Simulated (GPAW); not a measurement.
Computed results, one entry a study.

CaC2 (I4/mmm): one start, several treatments of the self-energy. Symmetry: I4/mmm, No. 139, tetragonal system. The conventional cell has a = 3.869 Å, b = 3.869 Å, c = 6.404 Å, α = 90.00°, β = 90.00°, γ = 90.00°. Nearest to Ca lie 10 C at 2.58 to 2.81 Å. Nearest to C lie 1 C at 1.25 Å and 5 Ca at 2.58 to 2.81 Å. Farther neighbours are not listed. The calculation used DFT, LDA, plane waves, PAW (and 1 further level or step) in GPAW 26.7.0, with cutoff 600 eV, GPAW PAW setups 1.2.1 data release, 4×4×4 k-mesh, nbands 118 in one of its runs. The G0W0, Godby-Needs plasmon pole is 3.024 eV, the G0W0 with rALDA vertex is 2.949 eV and the known limits are not at the basis limit; coarse k mesh. It took 3 runs, 3 min in all on 4 MPI ranks of Arm Neoverse V2, shared host (the runs of this entry). G0W0 with rALDA vertex: −0.075 eV against G0W0, Godby-Needs plasmon pole, at other bands or cutoff, so not like for like. With the rALDA kernel as a vertex the gap is 2.85 eV (in the polarisability), 3.26 eV (in the self-energy) and 3.10 eV (in both), against 3.02 eV without. The cell and positions are those that the Materials Project relaxed with its own functionals (PBE, PBE+U or r2SCAN), kept fixed. Bands and cutoff are finite, so the gap is not at the basis limit. The miss can reach some tenths of an eV and take either sign; the mesh is an error of its own. The 4×4×4 mesh is coarse for this cell, which bears on the long-range parts of exchange and screening.

[Runs of the session that timed out or met a known fault of the program may be left out.]

[Hosts, paths, dates, database ids (printed as entryN), source tags and the programs' standing remarks are cut or masked in the printed files.]
